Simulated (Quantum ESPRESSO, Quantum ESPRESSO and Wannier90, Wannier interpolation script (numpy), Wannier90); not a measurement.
**NbN: Hall response under strain**

How sensitive is the Hall response of NbN to the lattice?

Program: Quantum ESPRESSO and Wannier90. Level of theory: PBE, plane waves, spinors with spin–orbit coupling; Wannier interpolation. Results are calculated unless marked as measured.

### 1. Set-up

It takes space group Fm-3m (No. 225, cubic). The conventional cell has a = 4.389 Å, b = 4.389 Å, c = 4.389 Å, α = 90.00°, β = 90.00°, γ = 90.00°. Nb has 6 N at 2.19 Å nearest. Nearest to N lie 6 Nb at 2.19 Å. Farther neighbours and most contacts between anions are not listed.

The cell is taken from the Crystallography Open Database. 

### 2. Self-consistent run, Quantum ESPRESSO

A spin Hall current needs spin–orbit coupling here, so the states are spinors from the start. The run fixes the density and the energy scale for the windows of the Wannier step.

File scf.in:

```
&control
  calculation = 'scf', prefix = 'w', outdir = './tmp', pseudo_dir = './pseudo'
/
&system
  ibrav = 0, nat = 2, ntyp = 2
  ecutwfc = 71
  occupations = 'smearing', smearing = 'fd', degauss = 0.003675
  nbnd = 31
  noncolin = .true., lspinorb = .true.
/
&electrons
  conv_thr = 1e-09, mixing_beta = 0.4, mixing_mode = 'plain', electron_maxstep = 100
/
CELL_PARAMETERS angstrom
 0.00000000 2.19450000 2.19450000
 2.19450000 0.00000000 2.19450000
 2.19450000 2.19450000 0.00000000
ATOMIC_SPECIES
 Nb 1.0 Nb.upf
 N 1.0 N.upf
ATOMIC_POSITIONS crystal
 Nb 0.50000000 0.50000000 0.50000000
 N 0.00000000 0.00000000 0.00000000
K_POINTS automatic
 8 8 8 0 0 0
```

Command:

```sh
OMP_NUM_THREADS=1 mpirun -n 4 pw.x -nk 4 -in scf.in > scf.out
```

The program printed:

```text
[excerpt: banner, timings and solver notes left out]
Program PWSCF v.7.5 starts
     bravais-lattice index     =            0
     lattice parameter (alat)  =       5.8647  a.u.
     unit-cell volume          =     142.6374 (a.u.)^3
     number of atoms/cell      =            2
     number of atomic types    =            2
     number of electrons       =        18.00
     number of Kohn-Sham states=           31
[...]
Called by electrons:
     Called by c_bands:
     Called by *egterg:
     Called by h_psi:
                                        0.00s GPU  (     285 calls)
     General routines
     Parallel routines
=------------------------------------------------------------------------------=
   JOB DONE.
=------------------------------------------------------------------------------=
=------------------------------------------------------------------------------=
   JOB DONE.
=------------------------------------------------------------------------------=
[key lines of the parts left out:]
!    total energy              =    -145.45901195 Ry
the Fermi energy is    20.9027 ev
convergence has been achieved in  10 iterations
```

Wall time 6 s (4 MPI ranks of Intel Xeon 6975P-C (Granite Rapids), shared host).

This step gave:

```yaml
fermi_energy: 20.90 eV
```

The run, held to time reversal, converged; its Fermi energy lies at 20.90 eV on this program's zero.

### 3. Non-self-consistent run

This interface needs every point of a uniform mesh, without symmetry, and many empty states for the outer window.

File nscf.in:

```
&control
  calculation = 'nscf', prefix = 'w', outdir = './tmp', pseudo_dir = './pseudo', verbosity = 'low'
/
&system
  ibrav = 0, nat = 2, ntyp = 2
  ecutwfc = 71
  occupations = 'smearing', smearing = 'fd', degauss = 0.003675
  nbnd = 40
  noncolin = .true., lspinorb = .true.
  nosym = .true., noinv = .true.
/
&electrons
  conv_thr = 1e-09, mixing_beta = 0.4, mixing_mode = 'plain', electron_maxstep = 100, diago_full_acc = .true.
/
CELL_PARAMETERS angstrom
 0.00000000 2.19450000 2.19450000
 2.19450000 0.00000000 2.19450000
 2.19450000 2.19450000 0.00000000
ATOMIC_SPECIES
 Nb 1.0 Nb.upf
 N 1.0 N.upf
ATOMIC_POSITIONS crystal
 Nb 0.50000000 0.50000000 0.50000000
 N 0.00000000 0.00000000 0.00000000
K_POINTS crystal
125
 0.0000000000 0.0000000000 0.0000000000 0.00800000
 0.0000000000 0.0000000000 0.2000000000 0.00800000
 0.0000000000 0.0000000000 0.4000000000 0.00800000
 ... (the rest of the uniform mesh)
```

Command:

```sh
OMP_NUM_THREADS=1 mpirun -n 4 pw.x -nk 4 -in nscf.in > nscf.out
```

The program printed:

```text
[excerpt: banner, timings and solver notes left out]
[banner, memory and clock lines left out]
     bravais-lattice index     =            0
     lattice parameter (alat)  =       5.8647  a.u.
     unit-cell volume          =     142.6374 (a.u.)^3
     number of atoms/cell      =            2
     number of atomic types    =            2
     number of electrons       =        18.00
     number of Kohn-Sham states=           40
     kinetic-energy cutoff     =      71.0000  Ry
     charge density cutoff     =     284.0000  Ry
[...]
Dense  grid:    11575 G-vectors     FFT dimensions: (  32,  32,  32)
     The potential is recalculated from file :
     ./tmp/w.save/charge-density
     Starting wfcs are   28 randomized atomic wfcs +   12 random wfcs
     Band Structure Calculation
     End of band structure calculation
     Number of k-points >= 100: set verbosity='high' to print the bands.
     the Fermi energy is    21.0426 ev
     (compare with:    20.9027 eV, computed in scf)
     XML data file, pseudopotentials, collected wavefunctions
                                        0.00s GPU  (    1380 calls)
                                        0.00s GPU  (    1380 calls)
```

Wall time 20 s (4 MPI ranks); 78 s of CPU time.

### 4. Overlaps, projections and spin matrices

Overlaps between neighbouring points give spreads and the position operator; the spin matrices serve the spin current.

File pw2wan.in:

```
&inputpp
  outdir = './tmp', prefix = 'w', seedname = 'w'
  write_mmn = .true., write_amn = .true., write_spn = .true., spn_formatted = .true.
/
```

Command:

```sh
OMP_NUM_THREADS=1 mpirun -n 4 pw2wannier90.x -in pw2wan.in > pw2wannier90.out
```

The program printed:

```text
[excerpt: banner, timings and solver notes left out]
[banner, memory and clock lines left out]
     Reading nscf_save data
     ./tmp/w.save/
     IMPORTANT: XC functional enforced from input :
     Exchange-correlation= PBE
                           (   1   4   3   4   0   0   0)
     Any further DFT definition will be discarded
     Please, verify this is what you really want
     Reading collected, re-writing distributed wavefunctions
      Spin CASE ( non-collinear )
  Wannier mode is: standalone
  -----------------
  *** Reading nnkp
  -----------------
[...]
0.707107    0.707107    0.707107  2  1  1    1.000000
[... cut ...]
  *** Compute  A projections
  Number of local k points =      125
  AMN calculated
  ---------------
  *** Compute  M
  ---------------
  Number of local k points =      125
  MMN calculated
  ------------------
  *** Compute  Spin
  ------------------
  Number of local k points =      125
  SPIN calculated
  *** Orbital terms are not computed
  *** SHC terms are not computed
  ----------------
  *** Write bands
  ----------------
  *** Plot info is not printed
  *** Parity info is not printed
  ------------
  *** Stop pp
  ------------
     Internal routines:
     Internal routines:
```

Run time: 7.7 s. Hardware: 4 MPI ranks; 30 s of CPU time.

### 5. Wannier90

The subspace is chosen for smoothness across the zone with the frozen states kept; with no localisation steps the functions are the projections of the trial orbitals on that subspace.

File w.win:

```
num_wann = 20
num_bands = 32
exclude_bands = 1-8
dis_win_max = 44.71
dis_froz_max = 23.9
dis_num_iter = 40
dis_conv_tol = 1e-7
dis_mix_ratio = 0.8
num_iter = 0
conv_tol = 1e-6
conv_window = 4
num_print_cycles = 50
guiding_centres = true
spinors = true
spn_formatted = true
write_u_matrices = true
begin projections
f=0.500000,0.500000,0.500000:s;d
f=0.000000,0.000000,0.000000:s;p
end projections
begin unit_cell_cart
ang
 0.00000000 2.19450000 2.19450000
 2.19450000 0.00000000 2.19450000
 2.19450000 2.19450000 0.00000000
end unit_cell_cart
begin atoms_frac
Nb 0.50000000 0.50000000 0.50000000
N 0.00000000 0.00000000 0.00000000
end atoms_frac
mp_grid = 5 5 5
begin kpoints
 0.0000000000 0.0000000000 0.0000000000
 0.0000000000 0.0000000000 0.2000000000
 0.0000000000 0.0000000000 0.4000000000
 ... (the rest of the uniform mesh)
end kpoints
```

Command:

```sh
OMP_NUM_THREADS=1 mpirun -n 4 wannier90.x w > wannier90.out
```

The program printed:

```text
[excerpt: banners, tables of k-points and intermediate centres left out]
                                    SYSTEM
                                    ------
                              Lattice Vectors (Ang)
                    a_1     0.000000   2.194500   2.194500
                    a_2     2.194500   0.000000   2.194500
                    a_3     2.194500   2.194500   0.000000
                   Unit Cell Volume:      21.13668  (Ang^3)
                        Reciprocal-Space Vectors (Ang^-1)
                    b_1    -1.431576   1.431576   1.431576
[...]
 All done: wannier90 exiting
```

Numbers from this step:

```yaml
gauge_invariant_spread: 19.87 Å²
diagonal_spread: 7.36e-5 Å²
off_diagonal_spread: 3.484 Å²
total_spread: 23.36 Å²
```

Interpolated by postw90 (geninterp) along a path through the zone, the model misses the run's bands near the Fermi energy by 47 meV r.m.s. (151 meV at most).

### 6. Berry-phase sums

Now the model is summed over the zone. Several meshes show the convergence; the finer ones use the symmetry of the state to skip equivalent points.

A script takes Wannier90's subspace and gauge as they are, with no iterations of its own, and reads the exact spin matrices. Pairs of states closer than 0.02 eV are damped in the spin and orbital sums (the key broadening serves the optics alone). Meshes are rounded to multiples of the Wannier mesh, and the results are averaged over the point group, which imposes its zeros and equalities. 

File berry.in:

```
seed = w
model = wannier90
reduce_mesh = true
fermi_energy = 20.90272
temperature = 300
threads = 4
electrons = 10
meshes = 40 40 40  85 85 85  125 125 125
outer_window = 3.04 44.71
frozen_window = 3.04 23.9
broadening = 0.2
```

Command:

```sh
python berry.py berry.in
```

The program printed:

```text
Wannier interpolation of Berry-phase quantities

 bands 32, functions 20, k-points 125 (5 5 5), neighbours 8
 states in the outer window: 28 to 30; frozen: 14 to 18
 subspace: Omega_I = 19.8739 A^2 [...]; least singular value of the projections 1.81e-01; [...]; share on the trial orbitals 0.9849
 total spread 23.3583 A^2
   n      centre (A)                     spread (A^2)
   1    2.1945    2.1945    2.1945     2.6298
   2    2.1945    2.1945    2.1945     2.6298
   3    2.1945    2.1945    2.1945     0.9293
   4    2.1945    2.1945    2.1945     0.9293
   5    2.1945    2.1945    2.1945     1.3644
   6    2.1945    2.1945    2.1945     1.3644
[...]
sums are averaged over 96 operations of the point group (48 with time reversal)
 Fermi level of the model for 10 electrons at 300 K: 20.8911 eV (-12 meV from the typed one)
 model ready after 2 s

 anomalous Hall conductivity at the Fermi level (S/cm)
   mesh            T = 0: yz          zx          xy    |  T: yz          zx          xy       seconds   points summed
   40   40   40          0.0         0.0         0.0  |         0.0         0.0         0.0       9.7     64000
   85   85   85          0.0         0.0         0.0  |         0.0         0.0         0.0       3.3     20625
  125  125  125          0.0         0.0         0.0  |         0.0         0.0         0.0       8.8     56875
 mesh 40 40 40: spin Hall z:xy x:yz y:zx    -138.5    -138.5    -138.5; orbital     381.3     381.3     381.3; Nernst   0.000   0.000   0.000
 mesh 85 85 85: spin Hall z:xy x:yz y:zx    -164.6    -164.6    -164.6; orbital     404.5     404.5     404.5; Nernst   0.000   0.000   0.000
 mesh 125 125 125: spin Hall z:xy x:yz y:zx    -156.3    -156.3    -156.3; orbital     398.2     398.2     398.2; Nernst   0.000   0.000   0.000
 largest part removed by the averaging on the shifted mesh 40 40 40 (noise of model and mesh): ahc 0, shc 12, ohc 190

 at the Fermi level, T = 300 K: states below 10.000, density of states 0.919 /eV a cell
[...]
plasma energies xx yy zz (eV):    9.876    9.876    9.876
[...]
spin Hall conductivity ((hbar/e) S/cm); rows current, columns field
   x         0.0        0.0        0.0
             0.0        0.0     -156.3
             0.0      156.3        0.0
   y         0.0        0.0      156.3
             0.0        0.0        0.0
          -156.3        0.0        0.0
   z         0.0     -156.3        0.0
           156.3        0.0        0.0
             0.0        0.0        0.0
 orbital (atom-centred) Hall conductivity ((hbar/e) S/cm); rows current, columns field
   x         0.0        0.0        0.0
             0.0        0.0      398.2
             0.0     -398.2        0.0
   y         0.0        0.0     -398.2
             0.0        0.0        0.0
           398.2        0.0        0.0
   z         0.0      398.2        0.0
          -398.2        0.0        0.0
             0.0        0.0        0.0
[...]
done after 24 s
```

The job ended after 24 s (4 threads; peak memory 0.23 GiB).

The model follows the run's bands within 1.5 eV of the Fermi energy to 47 meV r.m.s. and 151 meV at worst, inside the 50 and 400 meV that were set as limits.

On the meshes from coarse to fine the spin Hall component z:xy at 300 K reads -138, -165 and -156 (hbar/e) S/cm. The last step changes it by about 5 %.

T = 300 K, mesh [125, 125, 125]. Table of spin Hall conductivity, z:xy = x:yz = y:zx by shift of the Fermi energy, zero at the neutral filling:

shift of the Fermi energy (eV), spin Hall conductivity, z:xy = x:yz = y:zx ((hbar/e) S/cm) and a bar from the least value:
```
    -1.50         33 ##############################
    -1.40         21 #############################
    -1.35         14 #############################
    -1.25          0 ############################
    -1.20         -9 ###########################
    -1.10        -29 ##########################
    -1.00        -53 #########################
    -0.95        -64 ########################
    -0.85        -86 #######################
    -0.75       -100 ######################
    -0.70       -103 ######################
    -0.60       -104 #####################
    -0.55       -104 #####################
    -0.45       -101 ######################
    -0.35        -98 ######################
    -0.30        -97 ######################
    -0.20        -98 ######################
    -0.10       -116 #####################
    -0.05       -137 ###################
     0.00       -156 ##################
     0.05       -165 ##################
     0.10       -172 #################
     0.20       -191 ################
     0.30       -217 ##############
     0.35       -226 ##############
     0.45       -242 #############
     0.55       -282 ##########
     0.60       -321 ########
     0.70       -449 
     0.75       -393 ###
     0.85       -257 ############
     0.95       -303 #########
     1.00       -344 #######
     1.10       -415 ##
     1.20       -440 #
     1.25       -442 
     1.35       -393 ###
     1.40       -376 #####
     1.50       -366 #####
```

### 7. Self-consistent run, Quantum ESPRESSO

The cell is changed (axial strain -0.040, counted from the unstrained cell), and the chain is run anew.

The cell differs from the one that the last finished run ended in (a 3.103 → 3.075 Å, b 3.103 → 3.075 Å, c 3.103 → 3.167 Å, α 60.0 → 59.0°, β 60.0 → 59.0°, γ 60.0 → 62.0°).

Changes to scf.in since step 2:

```diff
@@ -14,5 +14,5 @@
 CELL_PARAMETERS angstrom
- 0.00000000 2.19450000 2.19450000
- 2.19450000 0.00000000 2.19450000
- 2.19450000 2.19450000 0.00000000
+ 0.00000000 2.23975218 2.10672000
+ 2.23975218 0.00000000 2.10672000
+ 2.23975218 2.23975218 0.00000000
 ATOMIC_SPECIES
```

Command:

```sh
OMP_NUM_THREADS=1 mpirun -n 4 pw.x -nk 4 -in scf.in > scf.out
```

The program printed:

```text
[excerpt: banner, timings and solver notes left out]
[banner, memory and clock lines left out]
     bravais-lattice index     =            0
     lattice parameter (alat)  =       5.8106  a.u.
     unit-cell volume          =     142.6374 (a.u.)^3
     number of atoms/cell      =            2
     number of atomic types    =            2
     number of electrons       =        18.00
     number of Kohn-Sham states=           31
[...]
The total energy is F=E-TS. E is the sum of the following terms:
     one-electron contribution =      -4.03731716 Ry
     hartree contribution      =      15.19598380 Ry
     xc contribution           =     -32.40224830 Ry
     ewald contribution        =    -124.20820805 Ry
     convergence has been achieved in  10 iterations
     XML data file, charge density, pseudopotentials, collected wavefunctions
                                        0.00s GPU  (     541 calls)
                                        0.00s GPU  (     541 calls)
[key lines of the parts left out:]
!    total energy              =    -145.45258740 Ry
the Fermi energy is    20.8534 ev
```

It took 11 s on 4 MPI ranks; 45 s of CPU time.

Numbers from this step:

```yaml
fermi_energy: 20.85 eV
```

The run, held to time reversal, converged; its Fermi energy lies at 20.85 eV on this program's zero.

### 8. Wannier90

Wannier90 is run for this member, with no localisation steps.

Changes to w.win since step 5:

```diff
@@ -3,4 +3,4 @@
 exclude_bands = 1-8
-dis_win_max = 44.71
-dis_froz_max = 23.9
+dis_win_max = 44.13
+dis_froz_max = 23.85
 dis_num_iter = 40
@@ -22,5 +22,5 @@
 ang
- 0.00000000 2.19450000 2.19450000
- 2.19450000 0.00000000 2.19450000
- 2.19450000 2.19450000 0.00000000
+ 0.00000000 2.23975218 2.10672000
+ 2.23975218 0.00000000 2.10672000
+ 2.23975218 2.23975218 0.00000000
 end unit_cell_cart
```

Command:

```sh
OMP_NUM_THREADS=1 mpirun -n 4 wannier90.x w > wannier90.out
```

The program printed:

```text
[excerpt: banners, tables of k-points and intermediate centres left out]
                                    SYSTEM
                                    ------
                              Lattice Vectors (Ang)
                    a_1     0.000000   2.239752   2.106720
                    a_2     2.239752   0.000000   2.106720
                    a_3     2.239752   2.239752   0.000000
                   Unit Cell Volume:      21.13668  (Ang^3)
                        Reciprocal-Space Vectors (Ang^-1)
                    b_1    -1.402652   1.402652   1.491225
[...]
 All done: wannier90 exiting
```

Numbers from this step:

| Quantity | Value |
| --- | --- |
| gauge-invariant spread | 19.87 Å² |
| diagonal spread | 4.48e-5 Å² |
| off-diagonal spread | 3.501 Å² |
| total spread | 23.37 Å² |

Interpolated by postw90 (geninterp) along a path through the zone, the model misses the run's bands near the Fermi energy by 38 meV r.m.s. (137 meV at most).

(Part 1 of 2 ends here.)

[Logs and program files are shortened in this print: banners, set-up blocks, solver, clock and traceback lines can be left out without a mark of their own.]

[Logs are printed without paths, hosts, clocks, repeated set-up lines and the standing remarks that a program may print on its own settings, such as how far it seeks lower states.]

[Hosts, paths, dates, database ids (printed as entryN), source tags and the programs' standing remarks are cut or masked in the printed files.]

[Where a cell is said to come from a database of computed structures, the database is the Materials Project.]

[Lattice constants of own cells that a recipe calls measured were typed without a cited source.]
